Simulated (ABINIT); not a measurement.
# Quasiparticle gap of PtSeS (P3m1) in ABINIT, part 2 of 3

Aim: the G0W0 gap of PtSeS (P3m1) on LDA, step by step.

ABINIT 10.8.3; LDA and many-body steps on it, plane waves. Known limits of the many-body steps: not at the basis limit; no spin polarisation; d states lean on the start; no spin-orbit coupling; coarse k mesh.

So far. Step 2 (Ground state): The gap is indirect, with the least direct gap 0.76 eV higher.

**3. Bands along the symmetry lines**

Level of this step: DFT, LDA, plane waves, norm-conserving pseudopotentials (ABINIT).

Levels along a band path, at the cheap level, show where the edges lie and whether the meshes to come will hold them.

The input, run.abi:

```
acell 3*1.0 Angstrom
rprim 
  3.682483399834 -0.000000000008 0.000000000000
  -1.841241699910 3.189124173275 0.000000000000
  0.000000000000 0.000000000000 5.426380000000
ntypat 3
znucl 78 34 16
natom 3
typat 1 2 3
xred 
  0.333333333333 0.666666666667 0.008069000000
  -0.000000000000 0.000000000000 0.761670000000
  0.666666666667 0.333333333333 0.230261000000
pp_dirpath "pseudos"
pseudos "Pt.upf, Se.upf, S.upf"
ecut 48
iscf -2
irdden 1
kptopt 0
nkpt 75
kpt 
  0.00000000 0.00000000 0.00000000
  0.06250000 0.00000000 0.00000000
  0.12500000 0.00000000 0.00000000
  0.18750000 0.00000000 0.00000000
  0.25000000 0.00000000 0.00000000
  0.31250000 0.00000000 0.00000000
  0.37500000 0.00000000 0.00000000
  0.43750000 0.00000000 0.00000000
  0.50000000 0.00000000 0.00000000
  0.47916667 0.04166667 0.00000000
  0.45833333 0.08333333 0.00000000
  0.43750000 0.12500000 0.00000000
  0.41666666 0.16666666 0.00000000
  0.39583333 0.20833333 0.00000000
  0.37500000 0.25000000 0.00000000
  0.35416666 0.29166666 0.00000000
  0.33333333 0.33333333 0.00000000
  0.29166666 0.29166666 0.00000000
  0.25000000 0.25000000 0.00000000
  0.20833333 0.20833333 0.00000000
  0.16666666 0.16666666 0.00000000
  0.12500000 0.12500000 0.00000000
  0.08333333 0.08333333 0.00000000
  0.04166667 0.04166667 0.00000000
  0.00000000 0.00000000 0.00000000
  0.00000000 0.00000000 0.06250000
  0.00000000 0.00000000 0.12500000
  0.00000000 0.00000000 0.18750000
  0.00000000 0.00000000 0.25000000
  0.00000000 0.00000000 0.31250000
  0.00000000 0.00000000 0.37500000
  0.00000000 0.00000000 0.43750000
  0.00000000 0.00000000 0.50000000
  0.06250000 0.00000000 0.50000000
  0.12500000 0.00000000 0.50000000
  0.18750000 0.00000000 0.50000000
  0.25000000 0.00000000 0.50000000
  0.31250000 0.00000000 0.50000000
  0.37500000 0.00000000 0.50000000
  0.43750000 0.00000000 0.50000000
  0.50000000 0.00000000 0.50000000
  0.47916667 0.04166667 0.50000000
  0.45833333 0.08333333 0.50000000
  0.43750000 0.12500000 0.50000000
  0.41666666 0.16666666 0.50000000
  0.39583333 0.20833333 0.50000000
  0.37500000 0.25000000 0.50000000
  0.35416666 0.29166666 0.50000000
  0.33333333 0.33333333 0.50000000
  0.29166666 0.29166666 0.50000000
  0.25000000 0.25000000 0.50000000
  0.20833333 0.20833333 0.50000000
  0.16666666 0.16666666 0.50000000
  0.12500000 0.12500000 0.50000000
  0.08333333 0.08333333 0.50000000
  0.04166667 0.04166667 0.50000000
  0.00000000 0.00000000 0.50000000
  0.50000000 0.00000000 0.50000000
  0.50000000 0.00000000 0.43750000
  0.50000000 0.00000000 0.37500000
  0.50000000 0.00000000 0.31250000
  0.50000000 0.00000000 0.25000000
  0.50000000 0.00000000 0.18750000
  0.50000000 0.00000000 0.12500000
  0.50000000 0.00000000 0.06250000
  0.50000000 0.00000000 0.00000000
  0.33333333 0.33333333 0.50000000
  0.33333333 0.33333333 0.43750000
  0.33333333 0.33333333 0.37500000
  0.33333333 0.33333333 0.31250000
  0.33333333 0.33333333 0.25000000
  0.33333333 0.33333333 0.18750000
  0.33333333 0.33333333 0.12500000
  0.33333333 0.33333333 0.06250000
  0.33333333 0.33333333 0.00000000
istwfk *1
nband 31
nbdbuf 2
tolwfr 1e-08
nstep 40
prtwf 0
prtvol 0
indata_prefix "in"
outdata_prefix "out"
tmpdata_prefix "tmp"
```

Launch:

```sh
$ OMP_NUM_THREADS=1 mpirun -n 4 abinit run.abi > log
```

Numbers of over 12 decimals in the logs are rounded to 6 here.

What it wrote:

```text
.Version 10.8.3 of ABINIT. v10.8.2 released Aug 2026.

 Symmetries : space group P3 m 1 (#156); Bravais hP (primitive hexag.)
[... echo of the input left out ...]
== DATASET  1 ==================================================================
-   mpi_nproc: 4, omp_nthreads: 1 (-1 if OMP is not activated)

--- !DatasetInfo
iteration_state: {dtset: 1, }
dimensions: {natom: 3, nkpt: 75, mband: 31, nsppol: 1, nspinor: 1, nspden: 1, mpw: 6860, }
cutoff_energies: {ecut:  48.0, pawecutdg:  -1.0, }
electrons: {nelect:   4.80000000E+01, charge:   0.00000000E+00, occopt:   1.00000000E+00, tsmear:   1.00000000E-02, }

 Real(R)+Recip(G) space primitive vectors, cartesian coordinates (Bohr,Bohr^-1):
 R(1)=  6.9588851  0.0000000  0.0000000  G(1)=  0.1437012  0.0829659  0.0000000
 R(2)= -3.4794425  6.0265713  0.0000000  G(2)=  0.0000000  0.1659318  0.0000000
 R(3)=  0.0000000  0.0000000 10.2543721  G(3)=  0.0000000  0.0000000  0.0975194
 Unit cell volume ucvol=  4.3005008E+02 bohr^3
 Angles (23,13,12)=  9.00000000E+01  9.00000000E+01  1.20000000E+02 degrees

 getcut: wavevector=  0.0000  0.0000  0.0000  ngfft=  45  45  64
         ecut(hartree)=     48.000   => boxcut(ratio)=   2.00118

--- Pseudopotential description ------------------------------------------------
- Pt Generated using ONCVPSP code by D. R. Hamann
- 78.00000  18.00000  180309                  znucl, zion, pspdat
12 -1012 3 -1 1340                            pspcod,pspxc,lmax,lloc,mmax
     nproj     2     2     2     2
  pspatm : epsatm=   26.53268550
         --- l  ekb(1:nproj) -->
             0   18.400652    1.770248
             1    8.032970    1.205561
             2    2.335004    0.351029
[...]
pspatm: atomic psp has been read  and splines computed

- Se Generated using ONCVPSP code by D. R. Hamann
- 34.00000  24.00000  180309                  znucl, zion, pspdat
12 -1012 2 -1 1198                            pspcod,pspxc,lmax,lloc,mmax
     nproj     2     2     2     0
  pspatm : epsatm=   25.89836092
         --- l  ekb(1:nproj) -->
[...]
pspatm: atomic psp has been read  and splines computed

- S Generated using ONCVPSP code by D. R. Hamann
- 16.00000   6.00000  180309                  znucl, zion, pspdat
12 -1012 2 -1 1132                            pspcod,pspxc,lmax,lloc,mmax
     nproj     2     2     2     0
  pspatm : epsatm=    8.64647033
         --- l  ekb(1:nproj) -->
[...]
pspatm: atomic psp has been read  and splines computed

--------------------------------------------------------------------------------

================================================================================
 prteigrs : about to open file out_EIG
 Non-SCF case, kpt    1 (  0.00000  0.00000  0.00000), residuals and eigenvalues=
  3.88E-09  2.89E-09  5.55E-09  2.00E-09  7.90E-09  1.43E-09  5.22E-09  8.46E-09
[...]
6.1686E-01
[...]
Non-SCF case, kpt   74 (  0.33333  0.33333  0.06250), residuals and eigenvalues=
[...]
6.2619E-01
 Non-SCF case, kpt   75 (  0.33333  0.33333  0.00000), residuals and eigenvalues=
[...]
9.1380E-02  9.5002E-02  1.2759E-01  1.5491E-01  1.9152E-01  1.9982E-01
  2.6219E-01  2.7336E-01  4.1890E-01  5.3425E-01  5.7294E-01  5.8701E-01
  6.2642E-01

--- !ResultsGS
iteration_state: {dtset: 1, }
comment   : Summary of ground state results
lattice_vectors:
- [  6.9588851,  -0.0000000,   0.0000000, ]
- [ -3.4794425,   6.0265713,   0.0000000, ]
- [  0.0000000,   0.0000000,  10.2543721, ]
lattice_lengths: [   6.95889,    6.95889,   10.25437, ]
lattice_angles: [ 90.000,  90.000, 120.000, ] # degrees, (23, 13, 12)
lattice_volume:   4.3005008E+02
convergence: {deltae:  0.000E+00, res2:  0.000E+00, residm:  9.951E-09, diffor:  0.000E+00, }
etotal    :  -4.83264897E+02
entropy   :   0.00000000E+00
fermie    :   2.47922502E-01
cartesian_stress_tensor: null
pressure_GPa: null
xred      :
- [  3.3333E-01,   6.6667E-01,   8.0690E-03, Pt]
- [ -3.3336E-13,   3.3325E-13,   7.6167E-01, Se]
- [  6.6667E-01,   3.3333E-01,   2.3026E-01,  S]
cartesian_forces: null
force_length_stats: {min: null, max: null, mean: null, }

 Integrated electronic density in atomic spheres:
 ------------------------------------------------
 Atom  Sphere_radius  Integrated_density
[...]
================================================================================

 ----iterations are completed or convergence reached----

 Mean square residual over all n,k,spin=   51.361E-10; max=  99.511E-10
 reduced coordinates (array xred) for    3 atoms
[...]
-0.000000000000      0.000000000000      0.761670000000
       0.666666666666      0.333333333334      0.230261000000

 cartesian coordinates (angstrom) at end:
    1      2.83e-12     2.126083     0.043785
    2     -1.84e-12     1.06e-12     4.133111
    3      1.841242     1.063041     1.249484
 length scales=  1.889726125908  1.889726125908  1.889726125908 bohr
              =  1.000000000000  1.000000000000  1.000000000000 angstroms
 prteigrs : about to open file out_EIG
 Eigenvalues (hartree) for nkpt=  75  k points:
 kpt#   1, nband= 31, wtk=  1.00000, kpt=  0.0000  0.0000  0.0000 (reduced coord)
[...]
kpt#   2, nband= 31, wtk=  1.00000, kpt=  0.0625  0.0000  0.0000 (reduced coord)
[...]
kpt#   3, nband= 31, wtk=  1.00000, kpt=  0.1250  0.0000  0.0000 (reduced coord)
[...]
kpt#  74, nband= 31, wtk=  1.00000, kpt=  0.3333  0.3333  0.0625 (reduced coord)
[...]
0.26392    0.27521    0.42083    0.53418    0.57143    0.58431    0.62619
 kpt#  75, nband= 31, wtk=  1.00000, kpt=  0.3333  0.3333  0.0000 (reduced coord)
[...]
-1.52665   -1.52663   -1.52544   -1.52541   -1.52498   -0.23641   -0.22034    0.02054
   0.04056    0.04256    0.09138    0.09500    0.12759    0.15491    0.19152    0.19982
   0.26219    0.27336    0.41890    0.53425    0.57294    0.58701    0.62642

== END DATASET(S) ==============================================================
================================================================================

 -outvars: echo values of variables after computation  --------
            nband          31
             nkpt          75
          spgroup         156
 [... the other variables as echoed above ...]

 Calculation completed.
```

Run time: 1.7 min. Hardware: 4 MPI ranks of Arm Neoverse V1, shared host; peak memory 0.53 GiB; 6.9 min of CPU time.

This step gave:

| Property | Result |
| --- | --- |
| gap | 0.3791 eV |
| k of the valence top | 0.0417, 0.0417, 0 |
| k of the conduction bottom | 0.3333, 0.3333, 0 |
| least direct gap | 1.148 eV |

The gap is 0.379 eV, −0.009 eV from the run before at this level.

The electronic bands at the labelled points (eV, zero at the top of the highest filled band):

```tsv
point	band 21	band 22	band 23	band 24	band 25	band 26	band 27	band 28
Γ	-2.07	-0.86	-0.86	-0.01	1.97	1.97	4.15	4.54
halfway	-2.93	-1.56	-1.28	-0.89	1.26	1.91	5.16	6.50
M	-3.00	-2.80	-2.80	-2.46	1.23	2.27	4.77	5.94
halfway	-3.12	-2.81	-2.26	-1.38	0.94	1.25	4.81	7.11
K	-3.28	-2.54	-1.54	-1.32	0.38	0.68	4.64	7.78
halfway	-2.94	-1.89	-1.68	-0.34	0.95	1.63	5.54	6.96
Γ	-2.07	-0.86	-0.86	-0.01	1.97	1.97	4.15	4.54
halfway	-2.17	-0.96	-0.96	-0.79	2.17	2.17	4.66	5.23
A	-2.46	-1.38	-1.05	-1.05	2.37	2.37	5.08	6.09
halfway	-2.85	-1.37	-1.12	-0.91	0.71	1.61	4.90	6.46
L	-2.97	-2.66	-2.51	-1.40	1.59	1.77	4.37	5.14
halfway	-3.12	-2.93	-1.93	-1.66	1.42	1.98	5.10	6.11
H	-3.49	-3.07	-1.95	-1.78	1.53	2.01	6.22	7.22
halfway	-2.85	-1.40	-1.34	-1.03	0.68	1.40	5.56	6.72
A	-2.46	-1.38	-1.05	-1.05	2.37	2.37	5.08	6.09
jump to L	-2.97	-2.66	-2.51	-1.40	1.59	1.77	4.37	5.14
halfway	-2.98	-2.68	-2.67	-1.97	1.64	1.92	4.17	5.63
M	-3.00	-2.80	-2.80	-2.46	1.23	2.27	4.77	5.94
jump to H	-3.49	-3.07	-1.95	-1.78	1.53	2.01	6.22	7.22
halfway	-3.33	-2.86	-1.78	-1.59	0.96	1.33	5.37	7.76
K	-3.28	-2.54	-1.54	-1.32	0.38	0.68	4.64	7.78
```

**4. Empty states on the mesh, 3×3×2 mesh, 54 bands**

The sums over transitions need many empty states on a uniform mesh; this step solves for them.

The input, run.abi:

```
acell 3*1.0 Angstrom
rprim 
  3.682483399834 -0.000000000008 0.000000000000
  -1.841241699910 3.189124173275 0.000000000000
  0.000000000000 0.000000000000 5.426380000000
ntypat 3
znucl 78 34 16
natom 3
typat 1 2 3
xred 
  0.333333333333 0.666666666667 0.008069000000
  -0.000000000000 0.000000000000 0.761670000000
  0.666666666667 0.333333333333 0.230261000000
pp_dirpath "pseudos"
pseudos "Pt.upf, Se.upf, S.upf"
ecut 48
ngkpt 3 3 2
nshiftk 1
shiftk 0 0 0
kptopt 1
chksymbreak 0
iscf -2
irdden 1
istwfk *1
nband 54
nbdbuf 4
tolwfr 1e-09
nstep 60
prtvol 0
indata_prefix "in"
outdata_prefix "out"
tmpdata_prefix "tmp"
```

What it wrote:

```text
.Version 10.8.3 of ABINIT. v10.8.2 released Aug 2026.

 Symmetries : space group P3 m 1 (#156); Bravais hP (primitive hexag.)
[... echo of the input left out ...]
== DATASET  1 ==================================================================
-   mpi_nproc: 4, omp_nthreads: 1 (-1 if OMP is not activated)

--- !DatasetInfo
iteration_state: {dtset: 1, }
dimensions: {natom: 3, nkpt: 6, mband: 54, nsppol: 1, nspinor: 1, nspden: 1, mpw: 6848, }
cutoff_energies: {ecut:  48.0, pawecutdg:  -1.0, }
electrons: {nelect:   4.80000000E+01, charge:   0.00000000E+00, occopt:   1.00000000E+00, tsmear:   1.00000000E-02, }

 Real(R)+Recip(G) space primitive vectors, cartesian coordinates (Bohr,Bohr^-1):
 R(1)=  6.9588851  0.0000000  0.0000000  G(1)=  0.1437012  0.0829659  0.0000000
 R(2)= -3.4794425  6.0265713  0.0000000  G(2)=  0.0000000  0.1659318  0.0000000
 R(3)=  0.0000000  0.0000000 10.2543721  G(3)=  0.0000000  0.0000000  0.0975194
 Unit cell volume ucvol=  4.3005008E+02 bohr^3
 Angles (23,13,12)=  9.00000000E+01  9.00000000E+01  1.20000000E+02 degrees

 getcut: wavevector=  0.0000  0.0000  0.0000  ngfft=  45  45  64
         ecut(hartree)=     48.000   => boxcut(ratio)=   2.00118

--- Pseudopotential description ------------------------------------------------
- Pt Generated using ONCVPSP code by D. R. Hamann
- 78.00000  18.00000  180309                  znucl, zion, pspdat
12 -1012 3 -1 1340                            pspcod,pspxc,lmax,lloc,mmax
     nproj     2     2     2     2
  pspatm : epsatm=   26.53268550
         --- l  ekb(1:nproj) -->
             0   18.400652    1.770248
             1    8.032970    1.205561
             2    2.335004    0.351029
[...]
pspatm: atomic psp has been read  and splines computed

- Se Generated using ONCVPSP code by D. R. Hamann
- 34.00000  24.00000  180309                  znucl, zion, pspdat
12 -1012 2 -1 1198                            pspcod,pspxc,lmax,lloc,mmax
     nproj     2     2     2     0
  pspatm : epsatm=   25.89836092
         --- l  ekb(1:nproj) -->
[...]
pspatm: atomic psp has been read  and splines computed

- S Generated using ONCVPSP code by D. R. Hamann
- 16.00000   6.00000  180309                  znucl, zion, pspdat
12 -1012 2 -1 1132                            pspcod,pspxc,lmax,lloc,mmax
     nproj     2     2     2     0
  pspatm : epsatm=    8.64647033
         --- l  ekb(1:nproj) -->
[...]
pspatm: atomic psp has been read  and splines computed

--------------------------------------------------------------------------------

================================================================================
 prteigrs : about to open file out_EIG
 Non-SCF case, kpt    1 (  0.00000  0.00000  0.00000), residuals and eigenvalues=
  3.26E-10  2.65E-10  3.99E-10  8.06E-10  9.31E-10  3.48E-10  7.45E-10  6.18E-10
  1.31E-10  3.22E-10  3.29E-10  4.82E-10  3.65E-10  4.45E-10  4.20E-10  9.86E-10
  5.84E-10  9.13E-10  2.03E-10  6.56E-10  4.72E-10  1.71E-10  3.83E-10  8.96E-10
[...]
8.71E-10  6.96E-10  5.84E-08  3.29E-05  5.13E-05  2.08E-05
 -7.3791E+00 -5.1757E+00 -5.1757E+00 -5.1744E+00 -3.4047E+00 -1.7160E+00
 -1.7160E+00 -1.7131E+00 -1.5266E+00 -1.5266E+00 -1.5254E+00 -1.5254E+00
[...]
1.1557E+00  1.2428E+00  1.2428E+00  1.3027E+00  1.3209E+00  1.3435E+00
 prteigrs : prtvol=0 or 1, do not print more k-points.

--- !ResultsGS
iteration_state: {dtset: 1, }
comment   : Summary of ground state results
lattice_vectors:
- [  6.9588851,  -0.0000000,   0.0000000, ]
- [ -3.4794425,   6.0265713,   0.0000000, ]
- [  0.0000000,   0.0000000,  10.2543721, ]
lattice_lengths: [   6.95889,    6.95889,   10.25437, ]
lattice_angles: [ 90.000,  90.000, 120.000, ] # degrees, (23, 13, 12)
lattice_volume:   4.3005008E+02
convergence: {deltae:  0.000E+00, res2:  0.000E+00, residm:  9.864E-10, diffor:  0.000E+00, }
etotal    :  -4.83264897E+02
entropy   :   0.00000000E+00
fermie    :   2.47922502E-01
cartesian_stress_tensor: null
pressure_GPa: null
xred      :
- [  3.3333E-01,   6.6667E-01,   8.0690E-03, Pt]
- [ -3.3336E-13,   3.3325E-13,   7.6167E-01, Se]
- [  6.6667E-01,   3.3333E-01,   2.3026E-01,  S]
cartesian_forces: null
force_length_stats: {min: null, max: null, mean: null, }

 Integrated electronic density in atomic spheres:
 ------------------------------------------------
 Atom  Sphere_radius  Integrated_density
[...]
================================================================================

 ----iterations are completed or convergence reached----

 Mean square residual over all n,k,spin=   53.389E-11; max=  98.637E-11
 reduced coordinates (array xred) for    3 atoms
[...]
-0.000000000000      0.000000000000      0.761670000000
       0.666666666666      0.333333333334      0.230261000000

 cartesian coordinates (angstrom) at end:
    1      2.83e-12     2.126083     0.043785
    2     -1.84e-12     1.06e-12     4.133111
    3      1.841242     1.063041     1.249484
 length scales=  1.889726125908  1.889726125908  1.889726125908 bohr
              =  1.000000000000  1.000000000000  1.000000000000 angstroms
 prteigrs : about to open file out_EIG
 Eigenvalues (hartree) for nkpt=   6  k points:
 kpt#   1, nband= 54, wtk=  0.05556, kpt=  0.0000  0.0000  0.0000 (reduced coord)
[...]
0.69965    0.70914    0.70914    0.71699    0.74069    0.74514    0.74514    0.75982
   0.81593    1.01727    1.01727    1.03824    1.08223    1.13058    1.13058    1.15574
   1.15574    1.24284    1.24284    1.30268    1.32094    1.34355
 prteigrs : prtvol=0 or 1, do not print more k-points.

== END DATASET(S) ==============================================================
================================================================================

 -outvars: echo values of variables after computation  --------
            nband          54
             nkpt           6
          spgroup         156
 [... the other variables as echoed above ...]

 Calculation completed.
```

Elapsed: 27 s, on 4 MPI ranks; peak memory 0.32 GiB; 1.8 min of CPU time.

This step gave:

```
gap                                                           : 0.3883 eV
k of the valence top                                          : 0, 0, 0
k of the conduction bottom                                    : 0.3333, 0.3333, 0
least direct gap                                              : 1.697 eV
k points computed                                             : 6
lowest point of the top converged band, above the valence top : 24.95 eV
```

On this mesh the gap is 0.388 eV.

(Part 2 of 3 ends here.)

[Paths, hosts, dates, memory and timing lines, banners, echoed tables and standing remarks are left out of the program output.]

[Logs are printed without paths, hosts, clocks, repeated set-up lines and the standing remarks that a program may print on its own settings, such as how far it seeks lower states.]

[Runs of the session that timed out or met a known fault of the program may be left out.]

[Hosts, paths, dates, database ids (printed as entryN), source tags and the programs' standing remarks are cut or masked in the printed files.]

[G0W0 gaps are taken among the corrected bands and points alone; a level outside them can change the order at an edge.]

[Where the unnamed code stands beside ABINIT at settings called matched, ABINIT's density can come from a denser mesh and the files from another edition; pairs whose starting gaps differed by over 0.03 eV were left out, so agreement reads better than it is.]
